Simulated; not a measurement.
# The (001) face of hcp Ti (6-atom slab): surface electronic structure, part 2 of 2

How far below the vacuum do the levels of the (001) face of hcp Ti (6-atom slab) lie, and where along the normal do they sit?

DFT, PBEsol, plane-wave PAW, default files, scalar-relativistic.

So far, work function, upper face (eV): step 2 (relaxation) 4.45.

## 3. Bands by layer

The main run: bands along the zone's path, each state's share in the top and middle regions, the DOS and the planar potential.

Input file input.yaml:

```yaml
crystal:
  lattice:
    - [2.95, 0.0, 0.0]
    - [-1.475, 2.5547749412, 0.0]
    - [0.0, 0.0, 25.7]
  atoms:
    - { symbol: Ti, position: [0.3333333333, 0.6666666667, 0.7176146136] }
    - { symbol: Ti, position: [0.6666666667, 0.3333333333, 0.6353214842] }
    - { symbol: Ti, position: [0.3333333333, 0.6666666667, 0.545525292] }
    - { symbol: Ti, position: [0.6666666667, 0.3333333333, 0.454474708] }
    - { symbol: Ti, position: [0.3333333333, 0.6666666667, 0.3646785158] }
    - { symbol: Ti, position: [0.6666666667, 0.3333333333, 0.2823853864] }
kpoints:
  mp_grid: { grid: [18, 18, 1] }
scf:
  occupations: { method: fermi_dirac, width: 0.05 }
  n_extra_bands: 8
hamiltonian:
  xc: pbesol
  pseudopotentials: { kind: paw }
output:
  forces: true
  write_potential: true
  volumetric_format: []
  efg: { contact_densities: true }
  dos:
    projected: true
    de: 0.05
    e_range: [-30, 12]
    method: { smearing: { sigma: 0.15, scheme: gaussian } }
  eigenstates:
    kpoints:
      - [0.33333333, 0.33333333, 0.0]
      - [0.31666667, 0.31666667, 0.0]
      - [0.3, 0.3, 0.0]
      - [0.28333333, 0.28333333, 0.0]
      - [0.26666667, 0.26666667, 0.0]
      - [0.25, 0.25, 0.0]
      # [... 40 more points ...]
      - [0.36666667, 0.26666667, 0.0]
      - [0.35, 0.3, 0.0]
    e_range: [-8.0, 4.0]
    unfold:
      supercell_matrix: [[1, 0, 0], [0, 1, 0], [0, 0, 1]]
      layers:
        axis: 3
        edges: [0.126744, 0.409576, 0.409676, 0.590323, 0.590423, 0.873256]
```

Started as:

```bash
$ dft run input.yaml --threads 4 --pin off --max-ram 10240MiB --backend cpu --events-out ev --progress --plain --runs-dir out
```

Numbers of over 12 decimals in the logs are rounded to 6 here.

Log:

```text
[...]
Crystal: 6 atoms, lattice volume = 193.690 Å³
Basis set: ecut = 420 eV, 3709 PW (Γ), exchange–correlation on 40×40×360 points (8 copies of the dense FFT grid, shifted against one another)
Bands: 44, of which v1, the nominal top of the filled ones, is band 36 counted from 1 (35 counted from 0)
Symmetry: 12 space group operations
[...]
k-points: 37 of 324
[...]
SCF iter   1: F=—  HF=-14841.394684 eV  |F-HF|=—  |Δ(HF+E_count)|=         —  Δρ=8.07e-3  dr2=1.25e0  ethr=1.77e-3  ⟨swp⟩=9.6  Hψ=7781  notcnv=0
[...]
SCF iter   9: F=-14841.365529 eV  HF=-14841.365529 eV  |F-HF|=3.44e-9  |Δ(HF+E_count)|=   4.59e-9  Δρ=1.54e-6  dr2=9.67e-9  ethr=1.39e-10  ⟨swp⟩=10.3  Hψ=10285  notcnv=0
SCF 1 converged in 9 iterations: F = -14841.365529 eV  dr2 = 9.67e-9
[...]
NSCF: frozen V_eff on 48 k-points
[...]
SCF converged after 9 iterations
Free energy (F): -14841.365529 eV
[...]
Internal energy: -14841.296293 eV  (E = F + TS)
E sigma→0 (E₀):  -14841.330911 eV
Entropy (-TS):   -0.069236 eV (-11.539 meV/atom)
Fermi energy:    5.191844 eV
[...]
--- Forces (eV/Å), atoms counted from 1 ---
  atom   1  Ti    -0.00000000    -0.00000000    -0.00602421
  atom   2  Ti     0.00000000     0.00000000     0.01509626
  atom   3  Ti     0.00000000    -0.00000000    -0.32079858
  atom   4  Ti     0.00000000     0.00000000     0.32079858
  atom   5  Ti     0.00000000    -0.00000000    -0.01509626
  atom   6  Ti    -0.00000000     0.00000000     0.00602421
  max |Σ_I F_I| component: 7.40e-17 eV/Å
--- PAW observables at the nuclei: V_zz in 10²¹ V/m², potentials from the cell's mean, atoms counted from 1 ---
  atom   1  Ti V_zz =    +3.423001   η = 0.0000   by run symmetry: allowed
            electrostatic potential = -2522.524025 V   contact ρ = 56646.724206 e/Å³
  atom   2  Ti V_zz =    +2.510049   η = 0.0000   by run symmetry: allowed
            electrostatic potential = -2522.918704 V   contact ρ = 56646.036202 e/Å³
  atom   3  Ti V_zz =    +2.812869   η = 0.0000   by run symmetry: allowed
            electrostatic potential = -2522.709579 V   contact ρ = 56645.334496 e/Å³
  atom   4  Ti V_zz =    +2.812869   η = 0.0000   by run symmetry: allowed
            electrostatic potential = -2522.709579 V   contact ρ = 56645.334496 e/Å³
  atom   5  Ti V_zz =    +2.510049   η = 0.0000   by run symmetry: allowed
            electrostatic potential = -2522.918704 V   contact ρ = 56646.036202 e/Å³
  atom   6  Ti V_zz =    +3.423001   η = 0.0000   by run symmetry: allowed
            electrostatic potential = -2522.524025 V   contact ρ = 56646.724206 e/Å³
--- Band table (eV; the first three rows and the last of 37) ---
  k-point 0: bands = [... 32 lower, 5.5120, 5.6632, 5.7459, 5.7459, 5.7593, 5.7593, 5.8560, 5.8560, ... 4 higher]
  k-point 1: bands = [... 32 lower, 5.4533, 5.5121, 5.6601, 5.7376, 5.7456, 5.7856, 5.8137, 5.8859, ... 4 higher]
  k-point 2: bands = [... 32 lower, 5.2279, 5.3578, 5.3830, 5.5598, 5.6241, 5.8962, 5.8972, 5.9530, ... 4 higher]
  k-point 36: bands = [... 32 lower, 3.9429, 4.4047, 4.4047, 5.0779, 5.0779, 5.3023, 5.3023, 5.3118, ... 4 higher]
```

Wall time 10 s (4 threads of Intel Xeon Platinum 8259CL at 2.50GHz (Skylake/Cascade Lake), shared host); peak memory 0.77 GiB.

In the SCF lines HF is the Harris–Foulkes energy and dr2 the Hartree energy of the density residual, in eV; the loop may stop once dr2 is under the threshold and the program's other checks hold. Hψ counts applications of the Hamiltonian.

Numbers from this step:

```
free energy                                    : -14841.3655 eV
energy at zero smearing                        : -14841.3309 eV
smearing term TS                               : 0.06924 eV
Fermi energy                                   : 5.192 eV
zero of energy                                 : Fermi level
share of occupied states in no projected shell : 0.0314 of the occupied states in the window
DOS at the Fermi level                         : 8.662 states/eV/cell
work function, upper face                      : 4.442 eV
work function, lower face                      : 4.442 eV
```

A(k,E), total over k along the path and E. Zero: Fermi level.

Values in eV⁻¹, 12 rows by 16 columns, each cell a mean:
```
 5.5  5.6  5.2  4.6  5.3  9.8 12.0 11.4  7.2  4.7  5.4  5.3  4.9  5.7  6.5  5.7
 5.6  5.7  4.1  4.4  6.1  4.3  3.1  3.5  5.5  5.3  3.6  1.6  1.0  1.7  4.2  5.3
 6.6  5.9  6.8  5.4  2.2  0.5  0.3  0.4  1.2  3.6  4.7  4.6  4.7  4.8  5.1  6.6
 7.2  6.1  3.4  2.8  1.2  0.2  0.2  0.2  0.5  2.0  3.2  3.1  2.6  3.6  6.5  7.2
 0.5  1.8  2.6  1.7  2.1  1.7  0.9  1.2  2.2  1.9  2.2  4.4  6.4  5.5  2.2  0.5
 0.1  0.2  1.6  1.6  1.3  1.6  1.9  1.7  1.5  1.3  2.2  1.9  0.7  0.4  0.2  0.2
 0.1  0.1  0.3  1.7  1.3  1.1  1.3  1.2  1.1  1.6  1.3  0.2  0.1  0.1  0.1  0.1
 0.0  0.1  0.1  0.6  1.6  1.3  1.3  1.3  1.3  1.5  0.2  0.1  0.1  0.1  0.1  0.0
 0.0  0.0  0.0  0.1  1.0  1.6  1.3  1.4  1.6  0.3  0.1  0.0  0.0  0.0  0.0  0.0
 0.0  0.0  0.0  0.0  0.1  0.9  1.4  1.2  0.3  0.1  0.0  0.0  0.0  0.0  0.0  0.0
 0.0  0.0  0.0  0.0  0.0  0.1  0.1  0.1  0.1  0.0  0.0  0.0  0.0  0.0  0.0  0.0
 0.0  0.0  0.0  0.0  0.0  0.0  0.0  0.0  0.0  0.0  0.0  0.0  0.0  0.0  0.0  0.0
```
Columns: k along the path (Å⁻¹) from 0 to 3.36; rows upwards: E (eV) from -7.7 to 0.772.

A(k,E), top over k along the path and E. Zero: Fermi level.

Values in eV⁻¹, 12 rows by 16 columns, each cell a mean:
```
2.14 2.04 1.59 1.33 1.69 3.30 4.10 3.87 2.42 1.53 1.74 1.97 1.90 2.06 2.46 2.26
1.90 1.95 1.44 1.51 2.11 1.57 1.23 1.32 1.92 1.82 1.26 0.50 0.33 0.55 1.33 1.78
2.11 2.03 2.44 1.92 0.74 0.19 0.12 0.14 0.40 1.23 1.61 1.46 1.38 1.47 1.68 2.09
2.29 1.89 1.06 0.91 0.37 0.08 0.06 0.07 0.14 0.65 1.05 1.05 0.92 1.22 2.09 2.31
0.17 0.55 0.87 0.58 0.73 0.52 0.24 0.35 0.73 0.67 0.77 1.54 2.11 1.79 0.69 0.17
0.05 0.07 0.46 0.54 0.45 0.61 0.70 0.65 0.53 0.45 0.74 0.55 0.22 0.14 0.07 0.05
0.03 0.03 0.07 0.54 0.46 0.37 0.46 0.42 0.39 0.55 0.37 0.05 0.04 0.04 0.03 0.03
0.02 0.02 0.02 0.17 0.55 0.43 0.44 0.44 0.48 0.44 0.05 0.02 0.02 0.02 0.02 0.02
0.01 0.01 0.01 0.02 0.25 0.58 0.52 0.56 0.47 0.08 0.02 0.01 0.01 0.01 0.01 0.01
0.01 0.01 0.01 0.01 0.03 0.22 0.36 0.31 0.08 0.02 0.01 0.01 0.01 0.01 0.01 0.01
0.01 0.01 0.01 0.01 0.01 0.02 0.04 0.03 0.02 0.01 0.01 0.01 0.01 0.01 0.01 0.01
0.00 0.00 0.01 0.01 0.01 0.01 0.01 0.01 0.01 0.01 0.01 0.01 0.01 0.01 0.00 0.00
```
Columns: k along the path (Å⁻¹) from 0 to 3.36; rows upwards: E (eV) from -7.7 to 0.772.

A(k,E), middle over k along the path and E. Zero: Fermi level.

Ten even steps from '0' (0.00 eV⁻¹) to '9' (5.55 eV⁻¹), each cell a mean:
```
011222333468886433344322222110
334444323454445532211111133333
443211133221111233210000001334
112333332210000122332211122221
232233221000000012222344433222
964332200000000000111111112379
355321110000000001222111113543
002311001000000011011233344200
000111000110001100101233331000
000011000001110000011211000000
000001000100000100111000000000
000001100001110000010000000000
000000100000000000100000000000
000000010010001001100000000000
000000001000000011000000000000
000000001100000010000000000000
000000000110001100000000000000
000000000001110000000000000000
000000000000000000000000000000
000000000000000000000000000000
000000000000000000000000000000
000000000000000000000000000000
```
Columns: k along the path (Å⁻¹) from 0 to 3.36; rows upwards: E (eV) from -7.7 to 0.772.

Peaks of A(k,E) at the labelled points: for each region the eleven nearest the zero at most, each over 6 % of that point's highest, and the highest may be left out; weight and spread sum the levels within three half widths or 0.3 eV, so near peaks share levels. Peaks of the spectral function, the first 40 of 61 rows:

```csv
point,weight on,E (eV),A (1/eV),weight near the peak,rms spread of levels (eV)
K,total,-1.66,7.739,5,0.138
K,total,-1.28,16.44,7,0.075
K,total,-0.78,7.533,2,0
K,total,-0.1,9.131,6,0.109
K,total,0.12,15.04,8,0.157
K,total,0.32,9.264,6,0.101
K,top,-1.66,2.995,1.722,0.138
K,top,-1.38,4.217,2.294,0.144
K,top,-1.28,4.235,1.819,0.075
K,top,-0.78,3.012,0.841,0
K,top,-0.1,2.882,2.108,0.103
K,top,0.12,5.716,2.958,0.152
K,top,0.32,3.783,2.386,0.102
K,middle,-1.26,7.998,3.359,0.074
K,middle,-0.8,1.523,0.318,0
K,middle,-0.1,3.365,1.782,0.112
K,middle,0.1,3.635,2.082,0.155
Γ,total,-6,3.318,1,0
Γ,total,-5.46,3.366,1,0
Γ,total,-4.64,3.316,1,0
Γ,total,-3.76,3.358,1,0
Γ,total,-3.08,3.572,1,0
Γ,total,-2.76,3.541,1,0
Γ,total,-0.18,6.999,2,0.004
Γ,total,0.6,22.16,11,0.125
Γ,top,-6,0.78,0.227,0
Γ,top,-5.46,1.404,0.425,0
Γ,top,-4.64,1.106,0.333,0
Γ,top,-3.76,1.134,0.336,0
Γ,top,-3.08,1.477,0.431,0
Γ,top,-2.76,0.933,0.247,0
Γ,top,-0.18,2.988,0.877,0.004
Γ,top,0.62,8.157,3.703,0.099
Γ,middle,-6,1.756,0.545,0
Γ,middle,-5.46,0.557,0.149,0
Γ,middle,-4.64,1.103,0.335,0
Γ,middle,-3.76,1.089,0.327,0
Γ,middle,-3.08,0.617,0.138,0
Γ,middle,-2.76,1.675,0.506,0
Γ,middle,-0.18,1.003,0.239,0.004
```

The DOS has structure finer than the step of the table below, so its rows give means over 0.5 eV, whole bins alone (the curve runs from -7.83 to 0.575 eV). Peaks (eV: height): total -1.82: 8.11, -0.72: 10.7; Ti 3d -1.82: 6.83, -0.72: 9.42; Ti 4s -4.42: 1.05, -2.62: 1.87, -0.93: 0.762; Ti 4p* -0.72: 0.565, 0.28: 0.830.

* holds the states left over by the projection beside any projected weight of its own. DOS against E, zero at the Fermi level; means over each step; values in states/eV/cell:

```csv
E (eV),total,Ti 3d,Ti 4s,Ti 4p*
-7.0,0,0,0,0
-6.5,4.0e-4,0,4.0e-4,2.9e-6
-6.0,0.131,1.8e-4,0.129,0.00124
-5.5,0.399,0.00278,0.389,0.00639
-5.0,0.595,0.0115,0.570,0.0133
-4.5,0.869,0.0413,0.804,0.0238
-4.0,1.10,0.103,0.961,0.0333
-3.5,1.57,0.283,1.24,0.0482
-3.0,2.48,0.904,1.51,0.0682
-2.5,5.08,3.18,1.78,0.116
-2.0,7.44,5.92,1.32,0.198
-1.5,6.63,5.88,0.503,0.246
-1.0,9.42,8.32,0.611,0.489
-0.5,8.27,7.23,0.604,0.435
0.0,9.29,8.09,0.579,0.617
```

This run's widths, added to any smearing of the DOS itself: Gaussian 0.15 eV, Lorentzian 0.2 eV plus 0.03 an eV of depth. Table of intensity by binding energy, zero at the Fermi level; values in % of the maximum within 13 eV:

```csv
binding energy (eV),21.2 eV,100 eV,150 eV,1486.7 eV,5414.7 eV
-1.0,2.34,2.41,2.39,2.66,1.78
-0.5,5.47,5.73,5.64,5.84,3.53
0.0,47.0,51.0,49.6,46.4,24.4
0.5,84.3,86.0,85.4,84.4,43.5
1.0,96.1,97.7,97.1,94.4,47.2
1.5,69.6,67.2,68.1,74.0,42.8
2.0,66.6,64.8,65.8,93.5,80.6
2.5,38.5,36.7,37.9,85.0,99.7
3.0,15.2,14.6,15.3,60.6,86.1
3.5,6.74,6.57,7.07,45.6,70.6
4.0,3.57,3.49,3.87,35.2,56.5
4.5,2.19,2.15,2.45,28.4,46.5
5.0,1.36,1.33,1.54,20.2,33.5
5.5,0.900,0.871,1.01,13.5,22.4
6.0,0.570,0.550,0.611,6.03,9.87
6.5,0.388,0.380,0.400,1.99,3.00
7.0,0.305,0.300,0.311,1.15,1.63
7.5,0.251,0.247,0.254,0.813,1.11
```

Maxima picked by a test of local sharpness, so broad peaks and shoulders can be missing; peaks within 0.45 eV of a curve's cut are left out. Valence peaks, by row:

```csv
photon energy (eV),binding energy (eV),height (% of the maximum within 13 eV),main shell,its share (%)
21.2,1.8,71.58,Ti 3d,98.75
21.2,0.85,100,Ti 3d,99.24
100,1.8,68.61,Ti 3d,98.61
100,0.9,100,Ti 3d,99.21
150,1.8,69.94,Ti 3d,98.05
150,0.85,100,Ti 3d,98.83
1487,2.1,94.1,Ti 4s,50.88
1487,0.8,100,Ti 3d,73.05
5415,2.55,100,Ti 4s,96.42
5415,0.85,50.62,Ti 4s,79.12
```

The planar mean, electrostatic potential oscillates, so the rows of the table below give means over windows of 2.28 Å about each position, cut where the curve ends. Its maxima inside the range that stand out by 2 % of the span (Å: eV): 8.3: -1.64, 10.6: -0.529, 12.8: -0.340, 15.1: -0.529, 17.4: -1.64. Its minima: 7.3: -12.7, 9.4: -12.4, 11.7: -12.5, 14.0: -12.5, 16.3: -12.4, 18.4: -12.7.

From the Fermi level. The planar mean, electrostatic potential by z; means over each step:

z (Å), planar mean, electrostatic potential (eV) and a bar from the least value:
```
     1.14        4.4 ##############################
     3.42        4.4 ##############################
     5.70        0.9 #####################
     7.98       -7.7 
    10.26       -6.7 ###
    12.54       -6.5 ###
    14.82       -6.7 ###
    17.10       -7.7 
    19.38       -3.5 ##########
    21.66        4.3 ##############################
    23.94        4.4 ##############################
```

Shapes are the site's partial DOS without matrix elements, which overweights lines from ligand s bands. Table of intensity, Ti L-alpha by emission energy less the core level's binding energy, zero at the Fermi level; read off at these points:

emission energy less the core level's binding energy (eV), intensity, Ti L-alpha (% of the unpolarised maximum) and a bar:
```
    -7.83        0.3 
    -7.53        0.3 
    -7.22        0.3 
    -6.83        0.4 
    -6.53        0.4 
    -6.22        0.5 
    -5.92        0.6 
    -5.62        0.7 
    -5.33        0.9 
    -4.92        1.3 
    -4.62        1.8 
    -4.33        2.5 #
    -4.03        3.7 #
    -3.73        5.8 ##
    -3.42        9.5 ###
    -3.02       19.6 ######
    -2.73       32.5 ##########
    -2.42       48.7 ###############
    -2.12       64.5 ###################
    -1.82       76.1 #######################
    -1.52       84.8 #########################
    -1.12       96.5 #############################
    -0.93       99.8 ##############################
    -0.82       99.8 ##############################
    -0.53       91.0 ###########################
    -0.23       70.0 #####################
    -0.03       51.8 ################
     0.07       42.6 #############
     0.38       19.7 ######
     0.78        6.0 ##
     1.07        3.1 #
     1.38        2.1 #
```

Window up to 0.6 eV. Shell moments, by row:

```csv
element,shell,occupied states an atom,centre of occupied part (eV),rms width of occupied part (eV),centre up to the window's top (eV),rms width up to the window's top (eV)
Ti,4s,0.8949,-2.872,1.377,-2.7,1.52
Ti,4p*,0.1608,-1.292,1.062,-0.7838,1.155
Ti,3d,2.949,-1.273,0.808,-0.8482,0.9939
```

The spectra weight each projected shell by its atomic cross section (Dirac–Hartree–Slater) and angular factor, for linear light with the analyser at 30° from the polarisation. Broadening, on top of any smearing of the DOS itself: a Gaussian of 0.15 eV and a Lorentzian of 0.2 eV plus 0.03 times the binding energy (full widths), Fermi edge at 300 K. Each atom is damped by exp[−depth/(λ cos θ)], θ = 60° from the normal, λ from the universal curve. Curves are cut 10 eV under the photon energy, above any shell that the free atom's threshold puts out of reach, or at the lower edge of the window: 7.8 eV at 21.2 eV, 7.8 eV at 100 eV, 7.8 eV at 150 eV, 7.8 eV at 1486.7 eV and 7.8 eV at 5414.7 eV. A star in tables and legends marks shells that hold the states left over by the projection (3.1 % of the filled ones), a stand-in for orbitals that the files don't project on. Dipole terms alone, which is rough above 3 keV; no background, satellites or final-state effects.

Share of each shell in the spectrum's area (%), by photon energy:

```csv
shell,21.2 eV,100 eV,150 eV,1486.7 eV,5414.7 eV
Ti 4s,1.9,2.1,2.9,52.7,93.2
Ti 4p*,0.2,0.1,0.2,1.8,0.9
Ti 3d,97.9,97.8,96.8,45.4,5.8
```

Cross sections used, in Mb an electron:

```csv
shell,21.2 eV,100 eV,150 eV,1486.7 eV,5414.7 eV
Ti 4s,0.081,0.022,0.013,2.3e-4,1.3e-5
Ti 4p*,0.049,0.0093,0.0061,5.3e-5,1.1e-6
Ti 3d,2.5,0.44,0.16,9.2e-5,4.4e-7
```

Regions along c: top from 15.2 to 22.4 Å, middle from 10.5 to 15.2 Å.

States with weight above 0.08 nearest the zero at K of the zone, within the window kept, -6.0 to 0.9 eV (levels that the program groups as degenerate share a row):

```csv
E (eV),"weight, total","weight, top","weight, middle"
-1.40,2.00,0.58,0.84
-1.29,1.00,0.29,0.42
-1.25,2.00,0.58,0.84
-1.25,1.00,0.07,0.85
-0.79,2.00,0.84,0.32
-0.11,2.00,0.57,0.85
0.11,2.00,0.56,0.89
0.12,1.00,0.49,0.02
0.12,1.00,0.49,0.02
0.33,2.00,0.85,0.30
```

States with weight above 0.08 nearest the zero at Γ of the zone, within the window kept, -6.0 to 0.9 eV (levels that the program groups as degenerate share a row):

```csv
E (eV),"weight, total","weight, top","weight, middle"
-2.76,1.00,0.25,0.51
-0.18,1.00,0.43,0.14
-0.17,1.00,0.45,0.10
0.32,1.00,0.11,0.77
0.47,1.00,0.30,0.40
0.55,2.00,0.65,0.69
0.57,2.00,0.83,0.34
0.66,2.00,0.77,0.47
0.67,2.00,0.78,0.43
0.83,1.00,0.26,0.47
```

States with weight above 0.08 nearest the zero at M of the zone, within the window kept, -6.0 to 0.9 eV (levels that the program groups as degenerate share a row):

```csv
E (eV),"weight, total","weight, top","weight, middle"
-2.13,1.00,0.40,0.20
-1.49,1.00,0.35,0.30
-1.24,1.00,0.46,0.09
-0.94,1.00,0.27,0.45
-0.82,1.00,0.25,0.49
-0.79,1.00,0.21,0.59
0.29,1.00,0.43,0.15
0.43,1.00,0.44,0.13
0.47,1.00,0.29,0.42
0.69,1.00,0.45,0.09
```

The largest force component on a free atom is 0.015 eV/Å, so the atoms are at rest for these settings too. At the Fermi level the DOS is 8.66 states/eV a cell, and on the broadened curves Ti 3d holds 87 % of the total there.

## 4. Outcome

```
work function                                                                 : 4.44 eV
states held at the top                                                        : 0.12 eV at K (49 % on each face); 0.12 eV at K (49 % on each face); -1.65 eV at K (48 % on each face)
Ti 3d centre of the filled part above −10 eV, from the plotted curve, layer 1 : -1.17 eV
Ti 3d centre of the filled part above −10 eV, from the plotted curve, layer 3 : -1.34 eV
Ti 3d centre of the filled part above −10 eV, from the plotted curve, middle  : -1.34 eV
```

What this shows: The Fermi level of the (001) face of hcp Ti (6-atom slab) lies 4.44 eV below the vacuum. 3 levels of weight over 0.3 between −3.0 and 0.9 eV at the labelled points keep to the outer layers (over 36 % in the top region, under 6 % in the middle), as surface states do (in so thin a slab a quantum-well level with a node in the middle can look the same); of these the nearest to the zero is at 0.12 eV (K), an empty state that only inverse or two-photon photoemission would see. In the main run, from 1486.7 eV towards hard X-rays the Ti 4s share grows by 41 points, as its cross section falls more slowly with photon energy than those of the shells it gains on. Small or evenly spaced maxima in the DOS and spectra can be ripples of the k-mesh or the slab's few quantum-well levels. The slab's own atoms span 11.2 Å, so bulk bands appear as a few quantum-well levels, and states of the two faces can mix.

[Logs are printed without paths, hosts, clocks, repeated set-up lines and the standing remarks that a program may print on its own settings, such as how far it seeks lower states.]

[Hosts, paths, dates, database ids (printed as entryN), source tags and the programs' standing remarks are cut or masked in the printed files.]

[Maps of the electrostatic potential energy from the program leave out the sawtooth potential of an applied field or a dipole correction, so their vacuum need not be flat; work functions include it.]
